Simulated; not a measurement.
# Starting-point dependence of the GW gap of SbSI (Pna2_1)

One-shot GW is not self-consistent; how far does the start matter for SbSI (Pna2_1)?

Program: an electronic-structure code. Level of theory: G0W0 on several functionals, plane waves, PAW. Results are calculated unless marked as measured.

This is a report of a sequence of runs, with most program output left out.

In doubt: masses and optical values from hybrid runs of this build are listed as unsure (steps 3, 4), which bears on the screening that GW takes from such a start.

## Step 1: Set-up

The structure is orthorhombic, space group Pna2_1 (No. 33). The conventional cell has a = 9.151 Å, b = 10.703 Å, c = 4.143 Å, α = 90.00°, β = 90.00°, γ = 90.00°. Sb has 3 S at 2.49 to 2.78 Å and 2 I at 3.07 to 3.18 Å nearest. S has 3 Sb at 2.49 to 2.78 Å nearest. Nearest to I lie 2 Sb at 3.07 to 3.18 Å. Farther neighbours and most contacts between anions are not listed.

Structure file:

```cif
data_structure
_symmetry_space_group_name_H-M 'Pna2_1'
_symmetry_Int_Tables_number 33
_cell_length_a 9.1505
_cell_length_b 10.7029
_cell_length_c 4.1432
_cell_angle_alpha 90.000
_cell_angle_beta 90.000
_cell_angle_gamma 90.000
_cell_volume 405.78
loop_
_atom_site_label
_atom_site_type_symbol
_atom_site_symmetry_multiplicity
_atom_site_Wyckoff_symbol
_atom_site_fract_x
_atom_site_fract_y
_atom_site_fract_z
_atom_site_occupancy
Sb1 Sb 4 a 0.60438 0.37782 0.28102 1
S1 S 4 a 0.35002 0.45980 0.26733 1
I1 I 4 a 0.00985 0.68223 0.26096 1
```

The cell and positions are those that the Materials Project relaxed with its own functionals (PBE, PBE+U or r2SCAN), kept fixed. Spin-orbit coupling is left out unless a step names it. The default PAW set here is soft_2. Its files were made with PBE.

## Step 2: G0W0 on LDA

Now the one-shot GW correction: screening in the RPA, then the self-energy of the levels asked for.

This step: G0W0 on LDA, plane waves, PAW.

File input.yaml:

```yaml
crystal:
  lattice:
    - [9.150549, 0.0, 0.0]
    - [0.0, 10.702902, 0.0]
    - [0.0, 0.0, 4.14322]
  atoms:
    - { symbol: Sb, position: [0.604376, 0.377816, 0.281016] }
    - { symbol: Sb, position: [0.395624, 0.622184, 0.781016] }
    - { symbol: Sb, position: [0.895624, 0.877816, 0.781016] }
    - { symbol: Sb, position: [0.104376, 0.122184, 0.281016] }
    - { symbol: S, position: [0.350023, 0.459803, 0.267326] }
    - { symbol: S, position: [0.649977, 0.540197, 0.767326] }
    - { symbol: S, position: [0.149977, 0.959803, 0.767326] }
    - { symbol: S, position: [0.850023, 0.040197, 0.267326] }
    - { symbol: I, position: [0.009848, 0.68223, 0.260958] }
    - { symbol: I, position: [0.990152, 0.31777, 0.760958] }
    - { symbol: I, position: [0.490152, 0.18223, 0.760958] }
    - { symbol: I, position: [0.509848, 0.81777, 0.260958] }
kpoints:
  mp_grid: { grid: [2, 2, 4] }
hamiltonian:
  xc: lda
scf:
  occupations: { method: fixed }
gw:
  n_empty_bands: 428
  ecut_chi: 60
  qp_bands: [v4, c4]
  qp_kpoints: band_edges
  screening: { model: contour_deformation }
```

Launch:

```sh
$ dft run input.yaml --threads 24 --pin off --max-ram 82944MiB --backend cuda --events-out ev --progress --plain --runs-dir out --devices 1 --max-vram 78GiB
```

Wall time 12 s (1 × NVIDIA GB200 (shared by 2 runs) with 24 threads of Arm Neoverse V2, shared host); peak memory 2.9 GiB; 39 s of CPU time.

This step gave:

- bands summed: 504
- RPA ε∞ on this mesh (eigenvalues): 5.169, 8.100, 12.37
- plane waves in the screening matrix: 443
- q-points in the mesh: 16
- G0W0 gap on the mesh: 2.405 eV
- k of the valence top: 0, 0, 0.25
- k of the conduction bottom: -0.5, -0.5, 0
- starting gap on the mesh: 1.633 eV
- Z at the valence top: 0.7370
- Z at the conduction bottom: 0.7674
- least direct G0W0 gap on the computed points: 2.475 eV

The gap on the mesh goes from 1.63 eV to 2.40 eV, a correction of +0.77 eV, though a band edge has moved to another state.

## Step 3: G0W0 on HSE06

The same correction from a different start measures what one shot leaves open.

This step: G0W0 on HSE06, plane waves, PAW.

Edit input.yaml of step 2 so:

```diff
@@ -21,3 +21,3 @@
 hamiltonian:
-  xc: lda
+  xc: hse06
 scf:
```

It took 45 s on 1 × NVIDIA GB200 (shared by 2 runs) with 24 threads; peak memory 3.7 GiB; 2.6 min of CPU time.

Numbers from this step:

```
bands summed                                 : 504
RPA ε∞ on this mesh (eigenvalues)            : 4.044, 5.877, 8.514
plane waves in the screening matrix          : 443
q-points in the mesh                         : 16
G0W0 gap on the mesh                         : 2.756 eV
k of the valence top                         : 0, 0, 0.25
k of the conduction bottom                   : -0.5, -0.5, 0
starting gap on the mesh                     : 2.468 eV
Z at the valence top                         : 0.7731
Z at the conduction bottom                   : 0.7973
least direct G0W0 gap on the computed points : 2.850 eV
```

Against the run with 2×2×4 mesh, 428 empty bands, screening to 60 eV on LDA, the gap moves by +0.35 eV, while the start moved by +0.84 eV.

## Step 4: G0W0 on PBE0

This step: G0W0 on PBE0, plane waves, PAW.

Edit input.yaml of step 3 so:

```diff
@@ -21,3 +21,3 @@
 hamiltonian:
-  xc: hse06
+  xc: pbe0
 scf:
```

It took 44 s on 1 × NVIDIA GB200 (shared by 2 runs) with 24 threads; peak memory 3.7 GiB; 2.5 min of CPU time.

This step gave:

| Quantity | Value |
| --- | --- |
| bands summed | 504 |
| RPA ε∞ on this mesh (eigenvalues) | 3.738, 5.270, 7.335 |
| plane waves in the screening matrix | 443 |
| G0W0 gap on the mesh | 2.947 eV |
| k of the valence top | 0, 0, 0.25 |
| k of the conduction bottom | -0.5, -0.5, 0 |
| starting gap on the mesh | 3.116 eV |
| least direct G0W0 gap on the computed points | 3.047 eV |

Against the run with 2×2×4 mesh, 428 empty bands, screening to 60 eV on HSE06, the gap moves by +0.19 eV, while the start moved by +0.65 eV.

## Step 5: Side by side

All on the 2×2×4 mesh with 428 empty bands and screening to 60 eV. Times are wall times on 1 × NVIDIA GB200 (shared by 2 runs) with 24 threads of Arm Neoverse V2, shared host, good to a factor of about two.

| start | starting gap (eV) | shift (eV) | G0W0 gap (eV) | RPA ε∞ (harmonic mean) | Z (valence, conduction) | time |
| --- | --- | --- | --- | --- | --- | --- |
| LDA | 1.63 | +0.77 | 2.40 | 7.54 | 0.74, 0.77 | 12 s |
| HSE06 | 2.47 | +0.29 | 2.76 | 5.61 | 0.77, 0.80 | 45 s |
| PBE0 | 3.12 | −0.17 | 2.95 | 5.05 | 0.79, 0.81 | 44 s |

How the two edges are built up, in eV (the quasiparticle level is the starting level plus Σx plus Σc less Vxc):

| run | edge | start | Σx | Σc | Vxc | Z | QP |
| --- | --- | --- | --- | --- | --- | --- | --- |
| LDA | valence top | 4.71 | -16.99 | 1.68 | -15.32 | 0.74 | 4.71 |
| LDA | conduction bottom | 6.39 | -9.28 | -3.22 | -13.22 | 0.77 | 7.12 |
| HSE06 | valence top | 4.51 | -17.04 | 1.61 | -15.52 | 0.77 | 4.60 |
| HSE06 | conduction bottom | 6.98 | -8.91 | -3.11 | -12.39 | 0.80 | 7.36 |
| PBE0 | valence top | 4.18 | -17.05 | 1.53 | -15.85 | 0.79 | 4.50 |
| PBE0 | conduction bottom | 7.29 | -8.88 | -3.03 | -12.06 | 0.81 | 7.45 |

For a hybrid start, Vxc holds its share of exact exchange. Where G0W0 reorders the edges (LDA), the two states listed lie further apart at the start than the starting gap.

## Step 6: Results

* G0W0@LDA: 2.40 eV (start 1.63 eV)
* G0W0@HSE06: 2.76 eV (start 2.47 eV)
* G0W0@PBE0: 2.95 eV (start 3.12 eV)
* known limits: not at the basis limit; no spin-orbit coupling; coarse k mesh

The starting gaps span 1.48 eV and the G0W0 gaps 0.54 eV. Between LDA and PBE0, 0.54 eV of the 1.48 eV survives, 37 %. PBE0 screens less than LDA (ε∞ 5.05 against 7.54). Of the 0.54 eV by which its G0W0 gap is higher, the correlation part gives +0.34 eV, and exchange with the one-particle terms, which follow the orbitals, +0.20 eV. On PBE0 the correction is negative: that start lies above its own G0W0 value. The smallest correction, −0.17 eV, is on PBE0, the start nearest to reproducing itself. Bands and cutoff are finite, so the gap is not at the basis limit. The miss can reach some tenths of an eV and take either sign; the mesh is an error of its own. The 2×2×4 mesh is coarse for this cell (its supercell is 17 Å along the shortest edge). The RPA ε∞ on it, from the LDA start, is 5.17, 8.10 and 12.37; such meshes misread the long-range screening, most where the gap is narrow. The program warns that the mesh is coarse for exact exchange, which bears on the hybrid start's gap. The many-body steps are scalar-relativistic: spin-orbit coupling is not in them.

[Paths, hosts, dates, memory and timing lines, banners, echoed tables and standing remarks are left out of the program output.]

[Logs are printed without paths, hosts, clocks, repeated set-up lines and the standing remarks that a program may print on its own settings, such as how far it seeks lower states.]

[Runs of the session that timed out or met a known fault of the program may be left out.]

[Cells called generated may have been cut or substituted from an entry of the Crystallography Open Database or the Materials Project.]

[Hosts, paths, dates, database ids (printed as entryN), source tags and the programs' standing remarks are cut or masked in the printed files.]
